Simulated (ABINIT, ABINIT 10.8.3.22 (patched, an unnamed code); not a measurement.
## Ca2Ge (Fm-3m): one start, several treatments of the self-energy

How much does the gap of Ca2Ge (Fm-3m) depend on the approximation to the self-energy?

Program: ABINIT 10.8.3.22 (patched build). Level of theory: LDA and many-body steps on it, plane waves. Results are calculated unless marked as measured.

## Step 1: Starting point

It takes space group Fm-3m (No. 225, cubic). Conventional cell: a = 7.187 Å, b = 7.187 Å, c = 7.187 Å, α = 90.00°, β = 90.00°, γ = 90.00°. Nearest to Ca lie 4 Ge at 3.11 Å. Nearest to Ge lie 8 Ca at 3.11 Å. Farther neighbours are not listed.

The cell and positions are those that the Materials Project relaxed with its own functionals (PBE, PBE+U or r2SCAN), kept fixed.

## Step 2: Empty states on the mesh, 2×2×2 mesh, 183 bands

This step: ABINIT 10.8.3.22 (patched build); DFT, LDA, plane waves, norm-conserving pseudopotentials.

The sums over transitions need many empty states on a uniform mesh; this step solves for them.

Input file run.abi:

```
acell 3*1.0 Angstrom
rprim 
  -0.000000000000 3.593705330000 3.593705330000
  3.593705330000 -0.000000000000 3.593705330000
  3.593705330000 3.593705330000 -0.000000000000
ntypat 2
znucl 20 32
natom 3
typat 1 1 2
xred 
  0.750000000000 0.750000000000 0.750000000000
  0.250000000000 0.250000000000 0.250000000000
  0.000000000000 0.000000000000 0.000000000000
pp_dirpath "pseudos"
pseudos "Ca.upf, Ge.upf"
ecut 35
ngkpt 2 2 2
nshiftk 1
shiftk 0 0 0
kptopt 1
chksymbreak 0
iscf -2
irdden 1
istwfk *1
nband 183
nbdbuf 16
tolwfr 1e-09
nstep 60
prtvol 0
indata_prefix "in"
outdata_prefix "out"
tmpdata_prefix "tmp"
```

On the command line:

```
$ abinit run.abi > log
```

Numbers of over 12 decimals in the logs are rounded to 6 here.

The log of the run:

```text
.Version 10.8.3.22 of ABINIT. v10.8.2 released Aug 2026.

 Symmetries : space group Fm -3 m (#225); Bravais cF (face-center cubic)
[... echo of the input left out ...]
== DATASET  1 ==================================================================
-   mpi_nproc: 1, omp_nthreads: -1 (-1 if OMP is not activated)

--- !DatasetInfo
iteration_state: {dtset: 1, }
dimensions: {natom: 3, nkpt: 3, mband: 183, nsppol: 1, nspinor: 1, nspden: 1, mpw: 6230, }
cutoff_energies: {ecut:  35.0, pawecutdg:  -1.0, }
[...]
2.63291    2.67587    2.67587    2.67587    2.68638    2.68638    2.68638    2.70875
   2.70875    2.70875    2.75959    2.75959    2.76132    2.76132    2.76132    2.79664
   2.79664    2.79664    2.89168    2.89175    2.89226    2.93366    2.93462
 prteigrs : prtvol=0 or 1, do not print more k-points.

== END DATASET(S) ==============================================================
================================================================================

 -outvars: echo values of variables after computation  --------
            nband         183
             nkpt           3
          spgroup         225
 [... the other variables as echoed above ...]

 Calculation completed.
```

Wall time 2.3 min (1 MPI rank of Arm Neoverse V1, shared host); peak memory 0.15 GiB.

This step gave:

* gap: 0.5483 eV
* k of the valence top: 0.5, 0.5, 0
* k of the conduction bottom: 0.5, 0.5, 0
* least direct gap: 0.5483 eV
* k points computed: 3
* lowest point of the top converged band, above the valence top: 69.6606 eV

On this mesh the gap is 0.548 eV.

The density comes from a self-consistent run that is not shown.

## Step 3: Screening, 2×2×2 mesh, 78 bands, screening to 114.3 eV

The RPA dielectric matrix is built and inverted for each q.

This step: RPA screening on LDA, plane waves, norm-conserving pseudopotentials.

Edit run.abi of step 2 so:

```diff
@@ -21,10 +21,11 @@
 chksymbreak 0
-iscf -2
-irdden 1
 istwfk *1
-nband 183
-nbdbuf 16
-tolwfr 1e-09
-nstep 60
-prtvol 0
+occopt 1
+irdwfk 1
+optdriver 3
+nband 78
+ecuteps 4.2
+inclvkb 2
+awtr 1
+symchi 1
 indata_prefix "in"
```

On the command line:

```
$ abinit run.abi > log
```

The log of the run:

```text
.Version 10.8.3.22 of ABINIT. v10.8.2 released Aug 2026.

 Symmetries : space group Fm -3 m (#225); Bravais cF (face-center cubic)
[... echo of the input left out ...]
== DATASET  1 ==================================================================
-   mpi_nproc: 1, omp_nthreads: -1 (-1 if OMP is not activated)

--- !DatasetInfo
iteration_state: {dtset: 1, }
dimensions: {natom: 3, nkpt: 3, mband: 78, nsppol: 1, nspinor: 1, nspden: 1, mpw: 6230, }
cutoff_energies: {ecut:  35.0, pawecutdg:  -1.0, }
electrons: {nelect:   3.40000000E+01, charge:   0.00000000E+00, occopt:   1.00000000E+00, tsmear:   1.00000000E-02, }

 SCREENING: Calculation of the susceptibility and dielectric matrices

 Based on a program developped by R.W. Godby, V. Olevano, G. Onida, and L. Reining.
 Incorporated in ABINIT by V. Olevano, G.-M. Rignanese, and M. Torrent.
.Using double precision arithmetic ; gwpc =  8

[... cell and pseudopotentials left out ...]
--------------------------------------------------------------------------------

 ==== K-mesh for the wavefunctions ====
 Number of points in the irreducible wedge :     3
[... list of points left out ...]
 Together with 48 symmetry operations and time-reversal symmetry
 yields     8 points in the full Brillouin Zone.

 ==== Q-mesh for the screening function ====
 Number of points in the irreducible wedge :     3
[... list of points left out ...]
 Together with 48 symmetry operations and time-reversal symmetry
 yields     8 points in the full Brillouin Zone.

 setmesh: FFT mesh size selected  =    36x   36x   36
          total number of points  =        46656

 vcoul_init : cutoff-mode = AUXILIARY_FUNCTION
 q-points for optical limit:   1
     1)      0.000010    0.000020    0.000030

- screening: taking advantage of time-reversal symmetry
- Maximum band index for partially occupied states nbvw = 17
- Remaining bands to be divided among processors   nbcw = 61
- Number of bands treated by each node ~61

 Number of electrons calculated from density =   34.0000; Expected =   34.0000
 average of density, n =  0.054278
 r_s =    1.6384
 omega_plasma =   22.4734 [eV]

 calculating chi0 at frequencies [eV] :
  1    0.000000E+00    0.000000E+00
  2    0.000000E+00    2.247336E+01

--------------------------------------------------------------------------------
  q-point number  1        q = ( 0.000000, 0.000000, 0.000000) [r.l.u.]
--------------------------------------------------------------------------------
[... chi0 elements left out ...]
 For q-point:  0.000010 0.000020 0.000030
  dielectric constant =  63.3077
  dielectric constant without local fields =  83.8117

  Average fulfillment of the sum rule on Im[epsilon] for q-point    1 :     46.34  [%]
[... wings left out ...]
  q-point number  2        q = ( 0.500000, 0.000000, 0.000000) [r.l.u.]
--------------------------------------------------------------------------------
[... chi0 elements left out ...]
  Average fulfillment of the sum rule on Im[epsilon] for q-point    2 :     51.71  [%]

 [... 1 further q-points ...]
```

Run time: 19 s. Hardware: 1 MPI rank; peak memory 0.29 GiB.

Numbers from this step:

- ε∞ with local fields, on this mesh, along the program's q direction: 63.31
- the same without local fields: 83.81
- plasma frequency: 22.47 eV
- plane waves in the screening matrix: 259

Local fields lower ε∞ by 24 %. On a Γ-centred mesh this coarse the value itself is usually too large, while a short band sum pulls it down.

## Step 4: G0W0, Godby-Needs plasmon pole

The self-energy is evaluated for the states that the input lists, and the levels follow from it, in one-shot runs by the linearised quasiparticle equation.

This step: G0W0 on LDA, plane waves, norm-conserving pseudopotentials.

Edit run.abi of step 3 so:

```diff
@@ -24,8 +24,17 @@
 irdwfk 1
-optdriver 3
+optdriver 4
 nband 78
+gwcalctyp 0
+ecutsigx 35
+symsigma 1
+nkptgw 2
+kptgw 
+  0.5000000000 0.5000000000 0.0000000000
+  0.0000000000 0.0000000000 0.0000000000
+bdgw 
+  16 19
+  15 20
 ecuteps 4.2
-inclvkb 2
-awtr 1
-symchi 1
+irdscr 1
+ppmodel 1
 indata_prefix "in"
```

On the command line:

```
$ abinit run.abi > log
```

The log of the run:

```text
.Version 10.8.3.22 of ABINIT. v10.8.2 released Aug 2026.

 Symmetries : space group Fm -3 m (#225); Bravais cF (face-center cubic)
[... echo of the input left out ...]
== DATASET  1 ==================================================================
-   mpi_nproc: 1, omp_nthreads: -1 (-1 if OMP is not activated)

--- !DatasetInfo
iteration_state: {dtset: 1, }
dimensions: {natom: 3, nkpt: 3, mband: 78, nsppol: 1, nspinor: 1, nspden: 1, mpw: 6230, }
cutoff_energies: {ecut:  35.0, pawecutdg:  -1.0, }
electrons: {nelect:   3.40000000E+01, charge:   0.00000000E+00, occopt:   1.00000000E+00, tsmear:   1.00000000E-02, }

 SIGMA: Calculation of the GW corrections

 Based on a program developped by R.W. Godby, V. Olevano, G. Onida, and L. Reining.
 Incorporated in ABINIT by V. Olevano, G.-M. Rignanese, and M. Torrent.
.Using double precision arithmetic ; gwpc =  8

[... cell and pseudopotentials left out ...]
--------------------------------------------------------------------------------

 ==== K-mesh for the wavefunctions ====
 Number of points in the irreducible wedge :     3
[... list of points left out ...]
 Together with 48 symmetry operations and time-reversal symmetry
 yields     8 points in the full Brillouin Zone.

 ==== Q-mesh for screening function ====
 Number of points in the irreducible wedge :     3
[... list of points left out ...]
 Together with 48 symmetry operations and time-reversal symmetry
 yields     8 points in the full Brillouin Zone.

 vcoul_init : cutoff-mode = AUXILIARY_FUNCTION
 q-points for optical limit:   1
     1)      0.000010    0.000020    0.000030
 setmesh: FFT mesh size selected  =    54x   54x   54
          total number of points  =       157464

 Number of electrons calculated from density =   34.0000; Expected =   34.0000
 average of density, n =  0.054278
 r_s =    1.6384
 omega_plasma =   22.4734 [eV]

 === KS Band Gaps ===
  >>>> For spin  1
   Minimum direct gap =   0.5482 [eV], located at k-point      :   0.5000  0.5000  0.0000
   Fundamental gap    =   0.5482 [eV], Top of valence bands at :   0.5000  0.5000  0.0000
                                       Bottom of conduction at :   0.5000  0.5000  0.0000
 SIGMA fundamental parameters:
 PLASMON POLE MODEL  1
 number of plane-waves for SigmaX                 6183
 number of plane-waves for SigmaC and W            259
 number of plane-waves for wavefunctions          6183
 number of bands                                    78
 number of independent spin polarizations            1
 number of spinorial components                      1
 number of k-points in IBZ                           3
 number of q-points in IBZ                           3
 number of symmetry operations                      48
 number of k-points in BZ                            8
 number of q-points in BZ                            8
 number of frequencies for dSigma/dE                 9
 frequency step for dSigma/dE [eV]                0.25
 number of omega for Sigma on real axis              0
 max omega for Sigma on real axis  [eV]           0.00
 zcut for avoiding poles [eV]                     0.10

 EPSILON^-1 parameters (SCR file):
 dimension of the eps^-1 matrix on file            259
 dimension of the eps^-1 matrix used               259
 number of plane-waves for wavefunctions          6183
 number of bands                                    78
 number of q-points in IBZ                           3
 number of frequencies                               2
 number of real frequencies                          1
 number of imag frequencies                          1

 matrix elements of self-energy operator (all in [eV])

 Perturbative Calculation

--- !SelfEnergy_ee
iteration_state: {dtset: 1, }
kpoint     : [   0.500,    0.500,    0.000, ]
spin       : 1
KS_gap     :    0.548
QP_gap     :    1.199
Delta_QP_KS:    0.650
data: !SigmaeeData |
     Band     E0 <VxcDFT>   SigX SigC(E0)      Z dSigC/dE  Sig(E)    E-E0       E
       16   3.440 -10.703 -12.366   1.526   0.770  -0.299 -10.808  -0.105   3.334
       17   3.440 -10.703 -12.366   1.526   0.770  -0.299 -10.808  -0.105   3.334
       18   3.988  -8.170  -3.892  -3.582   0.784  -0.276  -7.624   0.545   4.533
       19   5.084 -10.729  -5.225  -4.085   0.773  -0.293  -9.631   1.097   6.181

--- !SelfEnergy_ee
iteration_state: {dtset: 1, }
kpoint     : [   0.000,    0.000,    0.000, ]
spin       : 1
KS_gap     :    1.561
QP_gap     :    1.877
Delta_QP_KS:    0.316
data: !SigmaeeData |
     Band     E0 <VxcDFT>   SigX SigC(E0)      Z dSigC/dE  Sig(E)    E-E0       E
       15   3.044 -10.949 -11.991   1.291   0.768  -0.303 -10.758   0.191   3.235
       16   3.044 -10.949 -11.991   1.291   0.768  -0.303 -10.758   0.191   3.235
       17   3.044 -10.949 -11.991   1.291   0.768  -0.303 -10.758   0.191   3.235
       18   4.606  -9.138  -4.890  -3.601   0.783  -0.277  -8.631   0.507   5.113
       19   5.251 -11.827  -5.754  -4.260   0.768  -0.301 -10.434   1.393   6.644
       20   5.251 -11.827  -5.754  -4.260   0.768  -0.301 -10.434   1.393   6.644

== END DATASET(S) ==============================================================
================================================================================

 -outvars: echo values of variables after computation  --------
           etotal      0.0000000000E+00
            nband          78
             nkpt           3
          spgroup         225
 [... the other variables as echoed above ...]

 Calculation completed.
```

It took 13 s on 1 MPI rank; peak memory 0.31 GiB.

This step gave:

* G0W0 gap on the points computed: 1.199 eV
* starting gap on the mesh: 0.5483 eV
* k of the valence top: 0.5, 0.5, 0
* k of the conduction bottom: 0.5, 0.5, 0
* Z at the valence top: 0.77
* Z at the conduction bottom: 0.784
* least direct G0W0 gap on the computed points: 1.199 eV

The gap on the mesh goes from 0.55 eV to 1.20 eV, a correction of +0.65 eV.

## Step 5: G0W0, Hybertsen-Louie plasmon pole

Edit run.abi of step 4 so:

```diff
@@ -38,3 +38,3 @@
 irdscr 1
-ppmodel 1
+ppmodel 2
 indata_prefix "in"
```

On the command line:

```
$ abinit run.abi > log
```

The log of the run:

```text
.Version 10.8.3.22 of ABINIT. v10.8.2 released Aug 2026.

 Symmetries : space group Fm -3 m (#225); Bravais cF (face-center cubic)
[... echo of the input left out ...]
== DATASET  1 ==================================================================
-   mpi_nproc: 1, omp_nthreads: -1 (-1 if OMP is not activated)

--- !DatasetInfo
iteration_state: {dtset: 1, }
dimensions: {natom: 3, nkpt: 3, mband: 78, nsppol: 1, nspinor: 1, nspden: 1, mpw: 6230, }
cutoff_energies: {ecut:  35.0, pawecutdg:  -1.0, }
electrons: {nelect:   3.40000000E+01, charge:   0.00000000E+00, occopt:   1.00000000E+00, tsmear:   1.00000000E-02, }

 SIGMA: Calculation of the GW corrections

 Based on a program developped by R.W. Godby, V. Olevano, G. Onida, and L. Reining.
 Incorporated in ABINIT by V. Olevano, G.-M. Rignanese, and M. Torrent.
.Using double precision arithmetic ; gwpc =  8

[... cell and pseudopotentials left out ...]
--------------------------------------------------------------------------------

 ==== K-mesh for the wavefunctions ====
 Number of points in the irreducible wedge :     3
[... list of points left out ...]
 Together with 48 symmetry operations and time-reversal symmetry
 yields     8 points in the full Brillouin Zone.

 ==== Q-mesh for screening function ====
 Number of points in the irreducible wedge :     3
[... list of points left out ...]
 Together with 48 symmetry operations and time-reversal symmetry
 yields     8 points in the full Brillouin Zone.

 vcoul_init : cutoff-mode = AUXILIARY_FUNCTION
 q-points for optical limit:   1
     1)      0.000010    0.000020    0.000030
 setmesh: FFT mesh size selected  =    54x   54x   54
          total number of points  =       157464

 Number of electrons calculated from density =   34.0000; Expected =   34.0000
[...]
number of omega for Sigma on real axis              0
 max omega for Sigma on real axis  [eV]           0.00
 zcut for avoiding poles [eV]                     0.10

 EPSILON^-1 parameters (SCR file):
 dimension of the eps^-1 matrix on file            259
 dimension of the eps^-1 matrix used               259
 number of plane-waves for wavefunctions          6183
 number of bands                                    78
 number of q-points in IBZ                           3
 number of frequencies                               2
 number of real frequencies                          1
 number of imag frequencies                          1

 matrix elements of self-energy operator (all in [eV])

 Perturbative Calculation

--- !SelfEnergy_ee
iteration_state: {dtset: 1, }
kpoint     : [   0.500,    0.500,    0.000, ]
spin       : 1
KS_gap     :    0.548
QP_gap     :    1.116
Delta_QP_KS:    0.568
data: !SigmaeeData |
     Band     E0 <VxcDFT>   SigX SigC(E0)      Z dSigC/dE  Sig(E)    E-E0       E
       16   3.440 -10.703 -12.366   1.345   0.832  -0.201 -10.968  -0.264   3.175
       17   3.440 -10.703 -12.366   1.345   0.832  -0.201 -10.968  -0.264   3.175
       18   3.988  -8.170  -3.892  -3.917   0.842  -0.188  -7.866   0.304   4.291
[...]
--- !SelfEnergy_ee
iteration_state: {dtset: 1, }
kpoint     : [   0.000,    0.000,    0.000, ]
spin       : 1
KS_gap     :    1.561
QP_gap     :    1.684
Delta_QP_KS:    0.122
data: !SigmaeeData |
     Band     E0 <VxcDFT>   SigX SigC(E0)      Z dSigC/dE  Sig(E)    E-E0       E
[...]
19   5.251 -11.827  -5.754  -4.428   0.836  -0.197 -10.453   1.374   6.626
       20   5.251 -11.827  -5.754  -4.428   0.836  -0.197 -10.453   1.374   6.626

== END DATASET(S) ==============================================================
================================================================================

 -outvars: echo values of variables after computation  --------
           etotal      0.0000000000E+00
            nband          78
             nkpt           3
          spgroup         225
 [... the other variables as echoed above ...]

 Calculation completed.
```

It took 13 s on 1 MPI rank; peak memory 0.31 GiB.

Numbers from this step:

* G0W0 gap on the points computed: 1.116 eV
* starting gap on the mesh: 0.5483 eV
* k of the valence top: 0.5, 0.5, 0
* k of the conduction bottom: 0.5, 0.5, 0
* Z at the valence top: 0.832
* Z at the conduction bottom: 0.842
* least direct G0W0 gap on the computed points: 1.116 eV

Against G0W0 in ABINIT (2×2×2 mesh, 78 bands, screening to 114.3 eV, Godby-Needs plasmon pole), the gap moves by −0.083 eV.

## Step 6: G0W0, Engel-Farid plasmon pole

Edit run.abi of step 5 so:

```diff
@@ -38,3 +38,3 @@
 irdscr 1
-ppmodel 2
+ppmodel 4
 indata_prefix "in"
```

On the command line:

```
$ abinit run.abi > log
```

The log of the run:

```text
.Version 10.8.3.22 of ABINIT. v10.8.2 released Aug 2026.

 Symmetries : space group Fm -3 m (#225); Bravais cF (face-center cubic)
[... echo of the input left out ...]
== DATASET  1 ==================================================================
-   mpi_nproc: 1, omp_nthreads: -1 (-1 if OMP is not activated)

--- !DatasetInfo
iteration_state: {dtset: 1, }
dimensions: {natom: 3, nkpt: 3, mband: 78, nsppol: 1, nspinor: 1, nspden: 1, mpw: 6230, }
cutoff_energies: {ecut:  35.0, pawecutdg:  -1.0, }
[...]
Band     E0 <VxcDFT>   SigX SigC(E0)      Z dSigC/dE  Sig(E)    E-E0       E
[...]
19   5.251 -11.827  -5.754  -4.299   0.766  -0.306 -10.469   1.358   6.610
       20   5.251 -11.827  -5.754  -4.299   0.766  -0.306 -10.469   1.358   6.610

== END DATASET(S) ==============================================================
================================================================================

 -outvars: echo values of variables after computation  --------
           etotal      0.0000000000E+00
            nband          78
             nkpt           3
          spgroup         225
 [... the other variables as echoed above ...]

 Calculation completed.
```

Wall time 7.8 s (1 MPI rank); peak memory 0.31 GiB.

This step gave:

* G0W0 gap on the points computed: 1.213 eV
* starting gap on the mesh: 0.5483 eV
* k of the valence top: 0.5, 0.5, 0
* k of the conduction bottom: 0.5, 0.5, 0
* least direct G0W0 gap on the computed points: 1.213 eV

Against G0W0 in ABINIT (2×2×2 mesh, 78 bands, screening to 114.3 eV, Godby-Needs plasmon pole), the gap moves by +0.014 eV.

[end of part 1 of 2]

[Paths, hosts, dates, memory and timing lines, banners, echoed tables and standing remarks are left out of the program output.]

[Logs are printed without paths, hosts, clocks, repeated set-up lines and the standing remarks that a program may print on its own settings, such as how far it seeks lower states.]

[Runs of the session that timed out or met a known fault of the program may be left out.]

[Hosts, paths, dates, database ids (printed as entryN), source tags and the programs' standing remarks are cut or masked in the printed files.]

[G0W0 gaps are taken among the corrected bands and points alone; a level outside them can change the order at an edge.]

[Where the unnamed code stands beside ABINIT at settings called matched, ABINIT's density can come from a denser mesh and the files from another edition; pairs whose starting gaps differed by over 0.03 eV were left out, so agreement reads better than it is.]
